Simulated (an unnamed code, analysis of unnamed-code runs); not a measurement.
# The substitutional impurity Ir_W in Na2WO4 (Fd-3m) at charge −1, part 2 of 2

One charge state (−1) of a substitutional impurity in Na2WO4 (Fd-3m), run in a cell of 56 host atoms with 1 W taken out and 1 Ir put in.

unnamed code; plane-wave PAW DFT, PBEsol; relaxation and single points of a defect supercell at fixed charge in a uniform background.

So far: Set-up; Relaxation, PBEsol.

**3. Levels and charges at this geometry**

Level of this step: plane-wave PAW DFT, PBEsol; single point of a charged defect supercell on the structure relaxed with PBEsol; PAW set soft_1 (unnamed code).

This run also reports how far each state near the gap is spread.

Contents of qm1.point/input.yaml:

```yaml
crystal:
  checkpoint: "../qm1.relax_smeared.run"
  host: checkpoint
total_charge: -1
basis:
  ecutwfc: 420
  xc_grid: 2
hamiltonian:
  xc: pbesol
  pseudopotentials: { kind: paw, paw: { folder: soft_1 }, xc_functional: pbe }
kpoints:
  mp_grid: { grid: [1, 1, 1] }
scf:
  occupations: { method: fermi_dirac, width: 0.01 }
  max_iter: 100
output:
  forces: true
  eigenvalues: true
  charged_corrections:
    epsilon: 2.86
    static_epsilon: 6.1
    defect_position: [0.5, 0.5, 0.5]
  eigenstates: { localisation: true }
  populations: true
  band_densities: [{ bands: [v1, v1] }, { bands: [c1, c1] }]
  write_density: true
  write_potential: true
  volumetric_format: npy
checkpoint:
  read: "../qm1.relax_smeared.run"
  write: "../qm1.point.run"
  compress: false
  write_wavefunctions: false
  write_every: 100000
```

Command:

```
dft run input.yaml --threads 4 --pin off --max-ram 11304MiB --backend cpu --events-out ev --progress --plain --runs-dir out
```

Numbers of over 12 decimals in the logs are rounded to 6 here.

Output:

```text
[...]
crystal.checkpoint: the structure is that of <dir>, a `relax` run, at its step 5: its result, under pbesol at a charge of -1 e; 56 atoms read, 0 with a starting moment; crystal.structure_sha256 for this input is
[...]
Crystal: 56 atoms, lattice volume = 755.765 Å³
Basis set: ecut = 420 eV, 14771 PW (Γ), exchange–correlation on 128×128×128 points (8 copies of the dense FFT grid, shifted against one another)
Bands: 282, of which v1, the nominal top of the filled ones, is band 226 counted from 1 (225 counted from 0)
Symmetry: 1 space group operations
[...]
k-points: 1
[...]
Stability of the state it starts from, as read at its close in the unpolarized treatment: not read negative (Ritz values of 1 − χ₀K, real part plus size of imaginary part, from 0.93 to 1.1, by its mixing steps under no symmetry)
[...]
SCF iter   1: F=—  HF=-125188.364752 eV  |F-HF|=—  |Δ(HF+E_count)|=         —  Δρ=2.36e-6  dr2=4.54e-8  ethr=3.18e-11  ⟨swp⟩=4.0  Hψ=447  notcnv=0
[...]
SCF iter   2: F=-125188.364752 eV  HF=-125188.364752 eV  |F-HF|=2.36e-8  |Δ(HF+E_count)|=   2.78e-9  Δρ=2.00e-6  dr2=3.31e-8  ethr=1.01e-11  ⟨swp⟩=7.0  Hψ=1401  notcnv=0
SCF 1 converged in 2 iterations: F = -125188.364752 eV  dr2 = 3.31e-8
[...]
SCF converged after 2 iterations
Free energy (F): -125188.364752 eV
[...]
Internal energy: -125188.364752 eV  (E = F + TS)
E sigma→0 (E₀):  -125188.364752 eV
Fermi energy:    8.304854 eV
[...]
--- Forces (eV/Å), atoms counted from 1 ---
  atom   1  Na    -0.00023477     0.00010509     0.00033371
  atom   2  Na     0.00068961    -0.00016168    -0.00051992
  [... 1 atom left out ...]
  atom   4  Na     0.00007600     0.00079921     0.00013347
  atom   5  Na     0.00075830    -0.00031083     0.00050362
  [... 2 atoms left out ...]
  atom   8  Na     0.00064765    -0.00017506     0.00021422
  atom   9  Na     0.00027572     0.00028233     0.00060319
  [... 6 atoms left out ...]
  atom  16  Na    -0.00048782     0.00006726    -0.00041592
  [... 7 atoms left out ...]
  atom  24  Ir    -0.00095793    -0.00046015    -0.00161909
  [... 17 atoms left out ...]
  atom  42  O     -0.00166206     0.00111262     0.00162420
  [... 4 atoms left out ...]
  atom  47  O     -0.00062733    -0.00130137     0.00010058
  [... 4 atoms left out ...]
  atom  52  O      0.00201213     0.00253071    -0.00107104
  atom  53  O     -0.00021258    -0.00177113     0.00091271
  [... 3 atoms left out ...]
  max |Σ_I F_I| component: 1.46e-4 eV/Å
--- Charged-cell corrections in eV (Makov–Payne, q = -1.000 e, ε = 2.860 of the electrons, 6.100 with the ions) ---
[...]
E_corr1          = +0.784149  (monopole, q²α_M/2εL)
  F Makov-Payne    = n/a  (the rows are of the electrons' constant alone; dft place-levels tells what screens the charge)
[...]
--- Band table (eV) ---
[...]
--- Löwdin populations: 56 sites ---
  site symbol       q [e]
     0     Na      8.2770
     1     Na      8.2736
  [... 1 atom left out ...]
     3     Na      8.2770
     4     Na      8.2769
  [... 2 atoms left out ...]
     7     Na      8.2770
     8     Na      8.2770
  [... 6 atoms left out ...]
    15     Na      8.2770
  [... 7 atoms left out ...]
    23     Ir     15.4041
  [... 17 atoms left out ...]
    41      O      6.8676
  [... 4 atoms left out ...]
    46      O      6.8674
  [... 4 atoms left out ...]
    51      O      6.8684
    52      O      6.8681
  [... 3 atoms left out ...]
  spilling = 0.004855 (of n_electrons = 452.000000)
--- Band densities, each state counted as filled ---
  window                                       electrons  max residual (eV)  cut levels
  bands: [v1, v1]                               2.000000             2.3e-9           0
  bands: [c1, c1]                               2.000000             1.1e-4           0
```

Elapsed: 5.9 s, on 4 threads of Arm Neoverse V1, shared host; peak memory 0.94 GiB.

From eigenstates.tsv, first k-point; energies on the run's zero. The participation number counts the atoms that a state is spread over, of 56; bands count from 0.

```
spin  band  energy (eV)  occupation  participation  largest share on  share
both   220        4.380        2.00           11.8               O42   0.16
both   221        4.900        2.00            3.9               O47   0.32
both   222        4.907        2.00            4.2               O52   0.33
both   223        4.913        2.00            3.9               O52   0.33
both   224        7.731        2.00            3.8              Ir24   0.46
both   225        7.732        2.00            3.8              Ir24   0.46
both   226        8.880        0.00            4.0              Ir24   0.45
both   227        8.882        0.00            4.0              Ir24   0.45
both   228        8.885        0.00            4.0              Ir24   0.45
both   229        9.210        0.00           53.8               W21   0.02
both   230        9.427        0.00           11.3               W21   0.24
```

Under PBEsol at the zone centre alone, the highest filled state is spread over 4 of 56 atoms, and the lowest empty one, 1.15 eV above it, is spread over 4 of 56 atoms.

Valence electrons by atom (Löwdin), nearest atoms first, with the excess over far atoms of the same element, which can also hold differences between inequivalent host sites (the log counts sites from 0):

```
atom  distance from the centre (Å)  electrons  excess
Ir24                          0.01     15.404       -
 O52                          1.86      6.868   0.134
 O53                          1.86      6.868   0.133
 O42                          1.87      6.868   0.133
 O47                          1.87      6.867   0.133
 Na8                          3.72      8.277   0.003
 Na4                          3.72      8.277   0.003
Na16                          3.72      8.277   0.003
```

Smooth density of the highest filled band in the ac plane at fractional y = 0.500, through the centre, with atoms of W and Ir within 0.45 Å of it.

Values in units of 1e-1 Å⁻³, 13 rows by 16 columns, each cell a mean:
```
0.0 0.0 0.0 0.0 0.0 0.0 0.0 0.0 0.0 0.0 0.0 0.0 0.0 0.0 0.0 0.0
0.0 0.0 0.0 0.0 0.0 0.0 0.0 0.0 0.0 0.0 0.0 0.0 0.0 0.0 0.0 0.0
0.0 0.0 0.0 0.0 0.0 0.0 0.0 0.0 0.0 0.0 0.0 0.0 0.0 0.0 0.0 0.0
0.0 0.0 0.0 0.0 0.0 0.0 0.0 0.0 0.0 0.0 0.0 0.0 0.0 0.0 0.0 0.0
0.0 0.0 0.0 0.0 0.0 0.0 0.0 0.5 0.8 0.1 0.0 0.0 0.0 0.0 0.0 0.0
0.0 0.0 0.0 0.0 0.0 0.0 0.5 2.8 5.8 0.7 0.1 0.0 0.0 0.0 0.0 0.0
0.0 0.0 0.0 0.0 0.0 0.1 2.5 4.9 4.9 4.1 0.5 0.0 0.0 0.0 0.0 0.0
0.0 0.0 0.0 0.0 0.0 0.0 0.1 2.3 4.7 0.2 0.0 0.0 0.0 0.0 0.0 0.0
0.0 0.0 0.0 0.0 0.0 0.0 0.0 0.1 0.2 0.0 0.0 0.0 0.0 0.0 0.0 0.0
0.0 0.0 0.0 0.0 0.0 0.0 0.0 0.0 0.0 0.0 0.0 0.0 0.0 0.0 0.0 0.0
0.0 0.0 0.0 0.0 0.0 0.0 0.0 0.0 0.0 0.0 0.0 0.0 0.0 0.0 0.0 0.0
0.0 0.0 0.0 0.0 0.0 0.0 0.0 0.0 0.0 0.0 0.0 0.0 0.0 0.0 0.0 0.0
0.0 0.0 0.0 0.0 0.0 0.0 0.0 0.0 0.0 0.0 0.0 0.0 0.0 0.0 0.0 0.0
```
Columns run along a (9.1 Å), rows up along c (9.1 Å). Atoms in or near the plane, at fractional coordinates: W at (0.00, 0.00), Ir at (0.50, 0.50).

Smooth density of the lowest empty band in the ac plane at fractional y = 0.500, through the centre, with atoms of W and Ir within 0.45 Å of it.

Ten steps, logarithmic in the rise over the least value, from '_' (0.00 Å⁻³) to '@' (0.26 Å⁻³), each cell a mean:
```
....................................................
....................................................
....................................................
....................................................
....................................................
....................................................
....................................................
....................................................
..................::----::::::::::::................
................::--==--::::::--==--::..............
................::----::==__::::--::................
....................__++@@@@%%__....................
..................::::::####**__::::................
................::--==--..--::--==--::..............
................::------::::::----::................
......................::....::::....................
....................................................
....................................................
....................................................
....................................................
....................................................
....................................................
....................................................
....................................................
```
Columns run along a (9.1 Å), rows up along c (9.1 Å). Atoms in or near the plane, at fractional coordinates: W at (0.00, 0.00), Ir at (0.50, 0.50).

Electrostatic potential energy in the ac plane at fractional y = 0.500, through the centre, with atoms of W and Ir within 0.45 Å of it. With pseudopotentials it is smooth inside the atoms' cores, unlike the true potential.

Values in eV, 13 rows by 16 columns, each cell a mean:
```
-37 -18   5  10  10   9   8   8   8   8   9  10  10   8  -7 -34
 -3   4   9  11  10   8   8   8   8   8   8   9  11  10   6  -1
 10  10  11  11  10  10   9  10  10   9   9  10  11  11  11  10
 10  10  10  10  11  11  11  11  11  11  11  11  11  10  10  10
  9   8   8  10  11  11   9   6   5   8  11  11  10   8   8   9
  8   8   8  10  11  10  -1 -29 -32 -12   8  11  10   9   8   8
  9   8   9  10  11   9 -11 -40 -40 -25   7  11  10   9   8   8
  8   8   8  10  11  11   3 -17 -21  -3   9  11  10   8   8   8
  9   9   8  10  11  11  11   9   9  10  11  11  10   9   8   9
 10  10  10  10  11  11  11  11  11  11  11  11  11  10  10  10
  9  10  11  11  10   9   9   9   9   9   9  10  11  11  10   9
-14  -1   8  11  10   8   8   8   8   8   8   9  11  10   3 -10
-39 -23   4  10  10   9   8   8   8   8   9  10  10   8 -11 -38
```
Columns run along a (9.1 Å; values clipped at the 3rd and 97th percentile), rows up along c (9.1 Å). Atoms in or near the plane, at fractional coordinates: W at (0.00, 0.00), Ir at (0.50, 0.50).

From the caveats of place-levels on the PBEsol run of this state at the zone centre alone, each cut to its opening words:

- charge −1: its only k-point is the zone centre, where a defect's energies can be off by tenths of an eV or more
- charge −1: its displacements don't fall off away from the defect: farther atoms stand 0.024 Å off the host's places

**4. Summary of results**

| Property | Result |
| --- | --- |
| charge | −1 |
| total moment | none, the run has no spin polarisation |
| energy gained in the first finished relaxation of this state as set up | 2.07 eV, from the randomly displaced start |
| largest displacement from the ideal sites | 0.08 Å |
| neighbours of Ir24 | O 1.86, O 1.86, O 1.86, O 1.86, Na 3.72, Na 3.72, Na 3.72, Na 3.72, Na 3.72, Na 3.72, Na 3.72, Na 3.72, Na 3.72, Na 3.72 Å |
| correction by place-levels, image charge and alignment (PBEsol) | 0.35 eV |
| move of Ir24 off its site | 0.00 Å |
| highest filled state at the first k-point | spread over 4 of 56 atoms |
| lowest empty state at the first k-point | 1.15 eV above it, spread over 4 of 56 atoms |

In words: At charge −1 the cell relaxes by 2.07 eV from its start (a figure that depends in part on that start) in its first finished relaxation; after the last one (PBEsol) atoms stand up to 0.08 Å from the ideal sites; at the first k-point the highest filled state is spread over 4 of 56 atoms and the lowest empty one lies 1.15 eV above it. place-levels (PBEsol) holds charge −1 at 0 μB, and puts (−1/−2) at 5.27 eV above the valence top, with a gap of 4.98 eV. The energy fell by 2.074 eV from the randomly displaced start; against the sites as typed, O47 ends farthest off, by 0.08 Å, once the mean shift is taken out. Against a neutral run at the same places, place-levels reads the difference in charge as narrow (0.94 Å where it is widest against the cell, wide from 1.58 Å); the carrier so read can be that of either run. Limits: sampling at the zone centre alone can move energies of charged and open-shell states by tenths of an eV or more in cells of this size; PBEsol makes the gap too small and tends to spread out bound carriers; spin–orbit coupling, which can matter with heavy atoms, is left out.

[Logs are printed without paths, hosts, clocks, repeated set-up lines and the standing remarks that a program may print on its own settings, such as how far it seeks lower states.]

[Hosts, paths, dates, database ids (printed as entryN), source tags and the programs' standing remarks are cut or masked in the printed files.]

[A defect's name tells the site on which it was built; relaxed atoms can leave that site.]

[For some hosts the program warned that the k-mesh of the response run may be too coarse for force constants and the static dielectric constant; such warnings are not shown here.]
